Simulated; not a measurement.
# Bands by layer and vacuum level of the (100) face of rock-salt YAs (8-atom slab), part 2 of 4

Aim: the bands that angle-resolved photoemission would see on the (100) face of rock-salt YAs (8-atom slab), and the vacuum level.

DFT, PBEsol, plane-wave PAW, default files, scalar-relativistic (the session's first sound run).

So far, work function, upper face (eV): step 3 (relaxation) 4.03.

### 4. Bands by layer (continued)

A(k,E), total over k along the path and E. Zero: Fermi level.

Values in eV⁻¹, 12 rows by 16 columns, each cell a mean:
```
1.95 1.98 2.12 4.09 3.85 4.09 1.19 1.29 1.82 2.06 1.74 2.35 4.16 3.85 4.09 1.19
0.94 0.98 1.20 2.41 2.62 1.25 0.27 0.28 0.99 1.18 1.41 1.13 2.38 2.62 1.25 0.27
2.18 1.13 0.61 3.07 4.67 0.62 0.27 0.26 0.54 0.93 0.41 0.47 2.95 4.67 0.62 0.27
2.97 2.47 2.81 5.15 5.52 3.14 0.83 0.78 1.76 2.28 1.64 2.48 5.12 5.52 3.14 0.83
4.71 4.33 4.81 3.60 2.41 5.16 5.61 5.46 4.87 4.52 5.07 5.03 3.61 2.41 5.16 5.61
4.24 3.86 3.47 1.73 1.59 2.68 2.70 2.83 3.16 3.59 2.88 3.17 1.81 1.59 2.68 2.70
1.46 2.61 2.15 1.12 1.03 2.07 2.22 2.17 2.91 2.85 3.13 2.44 1.17 1.03 2.07 2.22
0.24 0.40 0.33 0.18 0.17 0.49 2.16 2.25 0.98 0.46 0.97 0.51 0.19 0.17 0.49 2.16
0.11 0.14 0.12 0.09 0.08 0.13 0.33 0.35 0.18 0.14 0.18 0.14 0.09 0.08 0.13 0.33
0.07 0.08 0.07 0.05 0.05 0.07 0.11 0.11 0.09 0.08 0.09 0.08 0.06 0.05 0.07 0.11
0.04 0.05 0.05 0.04 0.04 0.05 0.06 0.06 0.05 0.05 0.05 0.05 0.04 0.04 0.05 0.06
0.03 0.03 0.03 0.03 0.03 0.03 0.04 0.04 0.04 0.04 0.04 0.03 0.03 0.03 0.03 0.04
```
Columns: k along the path (Å⁻¹) from 0 to 4.32 (not evenly spaced); rows upwards: E (eV) from -7.7 to 2.03.

A(k,E), top over k along the path and E. Zero: Fermi level.

Values in eV⁻¹, 12 rows by 16 columns, each cell a mean:
```
0.58 0.56 0.53 1.10 0.96 1.09 0.39 0.42 0.51 0.57 0.49 0.62 1.12 0.96 1.09 0.39
0.26 0.24 0.28 0.61 0.77 0.28 0.08 0.08 0.25 0.29 0.35 0.27 0.61 0.77 0.28 0.08
0.60 0.29 0.17 0.92 1.46 0.18 0.08 0.08 0.15 0.24 0.11 0.13 0.89 1.46 0.18 0.08
1.01 0.81 0.90 1.39 1.19 1.03 0.27 0.25 0.57 0.74 0.53 0.81 1.37 1.19 1.03 0.27
1.30 1.20 1.36 0.84 0.62 1.28 1.65 1.65 1.40 1.26 1.46 1.36 0.86 0.62 1.28 1.65
0.79 0.91 0.76 0.35 0.33 0.64 0.44 0.43 0.67 0.84 0.59 0.73 0.36 0.33 0.64 0.44
0.18 0.39 0.30 0.13 0.12 0.33 0.68 0.68 0.61 0.46 0.68 0.40 0.14 0.12 0.33 0.68
0.04 0.07 0.06 0.03 0.03 0.08 0.33 0.34 0.13 0.07 0.13 0.08 0.03 0.03 0.08 0.33
0.02 0.03 0.03 0.02 0.02 0.03 0.06 0.06 0.03 0.03 0.03 0.03 0.02 0.02 0.03 0.06
0.01 0.02 0.02 0.01 0.01 0.02 0.02 0.02 0.02 0.02 0.02 0.02 0.01 0.01 0.02 0.02
0.01 0.01 0.01 0.01 0.01 0.01 0.01 0.01 0.01 0.01 0.01 0.01 0.01 0.01 0.01 0.01
0.01 0.01 0.01 0.01 0.01 0.01 0.01 0.01 0.01 0.01 0.01 0.01 0.01 0.01 0.01 0.01
```
Columns: k along the path (Å⁻¹) from 0 to 4.32 (not evenly spaced); rows upwards: E (eV) from -7.7 to 2.03.

A(k,E), middle over k along the path and E. Zero: Fermi level.

Ten even steps from '_' (0.00 eV⁻¹) to '@' (0.78 eV⁻¹), each cell a mean:
```
......::::--++**++++++::....::::::::..::..::==++**++++++::__
....::..__--==--====--______..::..::::::....====--====::____
__......::::::....::__________......----::::::::....::______
..::..::..__........____________::::::________::......______
==--::..____..----..____________....__________..--::________
::....____..::++==..________________________..::++--..______
..::::::::--==##**==..________....::......::--++##**--..____
----------==++--==++==--....::--------------==++--==++==::..
@@%%##**==++--....--++************######++++++::..::--******
%%++--==++--::::::::--**@@@@%%##++==++****++--::::::::--**@@
**##++==--==========::::......::--==::::::----========::::..
--++**++**##++++++**==........::==++==--::==##++++++**==....
__..--==--..........==--....::++++==++****++::......::++--..
____________________..==++==++--..__..::::..__________..====
______________________..::::..__________________________..::
____________________________________________________________
____________________________________________________________
____________________________________________________________
____________________________________________________________
____________________________________________________________
____________________________________________________________
____________________________________________________________
```
Columns: k along the path (Å⁻¹) from 0 to 4.32 (not evenly spaced); rows upwards: E (eV) from -7.7 to 2.03.

Peaks of A(k,E) at the labelled points: for each region the eleven nearest the zero at most, each over 6 % of that point's highest, and the highest may be left out; weight and spread sum the levels within three half widths or 0.3 eV, so near peaks share levels. Peaks of the spectral function, the first 40 of 63 rows:

```
point  weight on  E (eV)  A (1/eV)  weight near the peak  rms spread of levels (eV)
(½,0)      total   -2.74     4.233                     4                      0.204
(½,0)      total   -2.36     4.852                     8                      0.387
(½,0)      total   -1.86     6.863                     6                      0.245
(½,0)      total   -1.24      4.34                     4                      0.281
(½,0)      total   -0.58     4.085                     4                       0.28
(½,0)      total   -0.04     3.821                     4                       0.28
(½,0)      total    1.56     3.397                     2                          0
(½,0)        top   -2.34         1                 1.538                      0.322
(½,0)        top    -1.8     1.722                 2.079                      0.412
(½,0)        top   -1.24     1.377                 1.433                       0.28
(½,0)        top   -0.58     1.499                 1.284                      0.273
(½,0)        top   -0.04     1.007                 1.284                      0.273
(½,0)        top    1.56     1.004                 0.593                          0
(½,0)     middle   -2.76     0.692                 0.431                      0.129
(½,0)     middle    -1.9     1.254                 0.842                      0.121
(½,0)     middle   -0.02     0.522                 0.364                      0.205
(½,0)     middle    1.54     0.185                 0.102                          0
    Γ      total   -2.94     1.979                     2                      0.248
    Γ      total   -2.46     2.096                     2                      0.248
    Γ      total   -1.66     2.257                     1                          0
    Γ      total   -0.78     6.837                     6                      0.164
    Γ      total   -0.52     7.028                     9                       0.33
    Γ      total       0     7.095                     8                      0.309
    Γ      total    1.18     2.829                     4                      0.422
    Γ      total    1.72     4.947                     5                      0.315
    Γ        top   -2.46     0.465                 0.295                      0.203
    Γ        top   -1.66     0.799                 0.421                          0
    Γ        top   -0.48     1.231                 1.993                      0.335
    Γ        top       0     2.478                 2.354                      0.264
    Γ        top    1.16     0.657                 1.034                      0.457
    Γ        top    1.74     1.215                 1.084                      0.279
    Γ     middle   -2.96     0.614                 0.516                       0.23
    Γ     middle   -2.48     0.355                 0.516                       0.23
    Γ     middle    -0.8     0.818                 0.651                      0.161
    Γ     middle    0.66      0.17                 0.128                       0.34
    Γ     middle    1.72     0.637                 0.516                      0.216
(0,½)      total   -4.12     3.584                     2                          0
(0,½)      total    -3.5     3.677                     2                          0
(0,½)      total   -2.02     7.605                     8                       0.22
(0,½)      total   -1.62     7.401                     8                       0.22
```

The DOS has structure finer than the step of the table below, so its rows give means over 1 eV, whole bins alone (the curve runs from -24.6 to 1.77 eV). Peaks (eV: height): total -22.4: 61.9, -9.4: 9.27, -1.5: 12.9; As 4p -3.0: 4.10, -1.6: 8.39; Y 4d -9.9: 1.39, -3.3: 1.41, -1.5: 4.25; As 4s -9.9: 6.80, -9.4: 7.44; Y 5s -10.0: 0.691, -3.3: 0.848.

* holds the states left over by the projection beside any projected weight of its own. Table of DOS by E, zero at the Fermi level; means over each step; values in states/eV/cell:

```
E (eV)   total    As 4p     Y 4d    As 4s     Y 5s    Y 5p*  Y 4p
   -24       0        0        0        0        0        0     0
   -23    9.62    0.120   0.0228   0.0394   0.0173        0  9.42
   -22    14.4    0.160   0.0299   0.0293   0.0196        0  14.1
   -21       0        0        0        0        0        0     0
   -20       0        0        0        0        0        0     0
   -19       0        0        0        0        0        0     0
   -18       0        0        0        0        0        0     0
   -17       0        0        0        0        0        0     0
   -16       0        0        0        0        0        0     0
   -15       0        0        0        0        0        0     0
   -14       0        0        0        0        0        0     0
   -13       0        0        0        0        0        0     0
   -12       0        0        0        0        0        0     0
   -11   0.362  0.00275  0.00468    0.222    0.128  0.00442     0
   -10    5.55   0.0332    0.729     4.13    0.561   0.0937     0
    -9    2.09  0.00895    0.265     1.70   0.0780   0.0338     0
    -8       0        0        0        0        0        0     0
    -7       0        0        0        0        0        0     0
    -6       0        0        0        0        0        0     0
    -5  7.5e-5   4.1e-5   2.1e-5        0   1.3e-5        0     0
    -4    1.48    0.841    0.380   0.0209    0.225   0.0134     0
    -3    5.29     3.39     1.11   0.0869    0.598    0.105     0
    -2    9.71     6.30     2.98   0.0638    0.158    0.199     0
    -1    7.03     4.63     2.19   0.0289   0.0578    0.117     0
     0    1.10    0.470    0.601  0.00319  0.00539   0.0237     0
     1    2.23    0.316     1.77   0.0120   0.0534   0.0781     0
```

Simulated valence spectra by photon energy, shown to 13 eV, since a deeper line would dwarf them at some energies; the 100 % can be that line's tail at the edge; this run's widths, added to any smearing of the DOS itself: Gaussian 0.6 eV, Lorentzian 0.2 eV plus 0.03 an eV of depth. The intensity by binding energy, zero at the Fermi level; values in % of the maximum within 13 eV:

```
binding energy (eV)  21.2 eV  40.8 eV  1253.6 eV  1486.7 eV  5414.7 eV
               -1.0     1.36     1.65       1.70       1.73      0.870
               -0.5     2.66     3.01       2.97       3.00       1.41
                0.0     8.53     9.06       8.71       8.72       3.80
                0.5     26.3     26.8       26.9       27.0       11.6
                1.0     65.0     66.1       65.2       65.2       27.7
                1.5     97.8     98.4       97.4       97.4       41.2
                2.0     85.4     83.2       87.1       87.3       37.9
                2.5     48.6     45.9       53.5       54.1       25.4
                3.0     40.3     37.7       47.1       47.8       24.1
                3.5     29.7     28.2       34.5       35.1       18.0
                4.0     13.8     13.5       16.1       16.4       8.54
                4.5     4.37     4.70       5.57       5.69       3.15
                5.0     1.73     2.27       2.73       2.83       1.77
                5.5     1.07     1.71       2.13       2.23       1.57
                6.0    0.792     1.52       1.99       2.11       1.63
                6.5    0.649     1.49       2.08       2.22       1.88
                7.0    0.587     1.59       2.41       2.59       2.37
                7.5    0.604     1.87       3.12       3.38       3.31
                8.0    0.758     2.54       4.77       5.20       5.42
                8.5     1.37     4.75       10.1       11.1       12.2
                9.0     4.29     14.6       33.5       36.8       41.7
                9.5     9.84     31.2       74.1       81.5       92.8
               10.0     9.20     27.5       70.0       77.0       88.0
               10.5     3.76     12.6       33.8       37.2       42.7
               11.0     1.23     5.14       12.7       14.0       15.7
               11.5        -     2.94       5.70       6.24       6.56
               12.0        -     2.34       3.67       4.00       3.88
               12.5        -     2.16       2.93       3.18       2.86
```

Maxima picked by a test of local sharpness, so broad peaks and shoulders can be missing; peaks within 0.45 eV of a curve's cut are left out. Valence peaks, by row:

```
photon energy (eV)  binding energy (eV)  height (% of the maximum within 13 eV)  main shell  its share (%)
              21.2                  9.7                                   10.71        Y 4d          95.54
              21.2                 1.65                                     100        Y 4d          50.79
              40.8                22.45                                   611.4        Y 4p          99.75
              40.8                 9.65                                   32.86       As 4s          52.78
              40.8                  1.6                                     100        Y 4d          68.73
              1254                22.45                                   543.4        Y 4p          99.49
              1254                  9.7                                    79.8       As 4s           89.7
              1254                 1.65                                     100       As 4p          71.06
              1487                22.45                                   582.2        Y 4p           99.5
              1487                  9.7                                   87.71       As 4s          90.94
              1487                 1.65                                     100       As 4p          73.47
              5415                22.45                                   371.9        Y 4p          99.44
              5415                  9.7                                     100       As 4s          96.14
              5415                 1.65                                   42.53       As 4p          84.21
```

The planar mean, electrostatic potential oscillates, so the rows of the table below give means over windows of 1 Å about each position, cut where the curve ends. Its maxima inside the range that stand out by 2 % of the span (Å: eV): 9.5: 1.59, 12.4: 1.76, 15.2: 1.59. Its minima: 8.2: -10.3, 10.8: -10.4, 13.9: -10.4, 16.5: -10.3.

From the Fermi level. Planar mean, electrostatic potential against z; means over each step:

z (Å), planar mean, electrostatic potential (eV) and a bar from the least value:
```
        0        4.0 ##############################
        1        4.0 ##############################
        2        4.0 ##############################
        3        4.0 ##############################
        4        4.0 ##############################
        5        4.0 ##############################
        6        3.6 #############################
        7       -0.6 ####################
        8       -9.2 #
        9       -2.3 ################
       10       -2.5 ###############
       11       -9.5 
       12       -0.7 ###################
       13       -3.6 #############
       14       -9.2 #
       15       -0.1 #####################
       16       -5.4 #########
       17       -7.7 ####
       18        1.6 #########################
       19        3.8 ##############################
       20        4.0 ##############################
       21        4.0 ##############################
       22        4.0 ##############################
       23        4.0 ##############################
       24        4.0 ##############################
```

Shapes are the site's partial DOS without matrix elements, which overweights lines from ligand s bands. Table of intensity by emission energy less the core level's binding energy, zero at the Fermi level; read off at these points; values in % of the unpolarised maximum:

```
emission energy less the core level's binding energy (eV)  As K-beta valence  As K-beta valence, E along x  As K-beta valence, E along y  As K-beta valence, E along z  As L3-N1  Y L-beta2
                                                    -24.0               1.25                          1.28                          1.28                          1.18     0.492      0.547
                                                    -23.0               2.07                          2.14                          2.14                          1.92      1.08      0.961
                                                    -22.0               2.14                          2.24                          2.24                          1.94      1.07       1.02
                                                    -21.0               1.40                          1.45                          1.45                          1.28     0.618      0.667
                                                    -20.0              0.996                          1.02                          1.02                         0.936     0.557      0.559
                                                    -19.0              0.857                         0.875                         0.875                         0.820     0.614      0.565
                                                    -18.0              0.833                         0.846                         0.846                         0.807     0.737      0.623
                                                    -17.0              0.871                         0.882                         0.882                         0.849     0.933      0.721
                                                    -16.0              0.952                         0.962                         0.962                         0.932      1.24      0.870
                                                    -15.0               1.07                          1.08                          1.08                          1.05      1.75       1.10
                                                    -14.0               1.24                          1.25                          1.25                          1.22      2.67       1.46
                                                    -13.0               1.47                          1.49                          1.49                          1.44      4.56       2.12
                                                    -12.0               1.81                          1.82                          1.82                          1.77      9.58       3.59
                                                    -11.0               2.31                          2.33                          2.33                          2.25      29.4       7.85
                                                    -10.0               2.99                          3.03                          3.03                          2.90      91.8       17.8
                                                     -9.0               3.72                          3.79                          3.79                          3.59      57.1       13.7
                                                     -8.0               4.88                          4.97                          4.97                          4.70      14.9       6.84
                                                     -7.0               7.01                          7.15                          7.15                          6.70      6.23       5.71
                                                     -6.0               11.1                          11.4                          11.4                          10.5      3.46       7.24
                                                     -5.0               20.3                          21.0                          21.0                          18.9      2.36       12.7
                                                     -4.0               41.7                          43.3                          43.3                          38.4      2.46       29.6
                                                     -3.0               72.9                          75.2                          75.2                          68.4      3.34       56.5
                                                     -2.0               98.2                          97.8                          97.8                          98.9      2.82       93.8
                                                     -1.8               99.9                          98.5                          98.5                           103      2.68       98.7
                                                     -1.7               99.8                          98.0                          98.0                           103      2.60       99.7
                                                     -1.6               99.2                          96.9                          96.9                           104      2.50       99.7
                                                     -1.0               83.1                          79.4                          79.4                          90.3      1.76       79.3
                                                      0.0               41.8                          40.3                          40.3                          44.5     0.846       31.4
                                                      1.0               19.7                          19.1                          19.1                          20.6     0.542       12.6
```

The run (SCF, states at listed k-points, fields at the nuclei and DOS, PBEsol, YAs, 8 atoms, k-mesh 14×14×1, cutoff 420 eV) took 24 s on 4 threads of Arm Neoverse V2, shared host.

[end of part 2 of 4]

[Logs are printed without paths, hosts, clocks, repeated set-up lines and the standing remarks that a program may print on its own settings, such as how far it seeks lower states.]

[Hosts, paths, dates, database ids (printed as entryN), source tags and the programs' standing remarks are cut or masked in the printed files.]

[Maps of the electrostatic potential energy from the program leave out the sawtooth potential of an applied field or a dipole correction, so their vacuum need not be flat; work functions include it.]
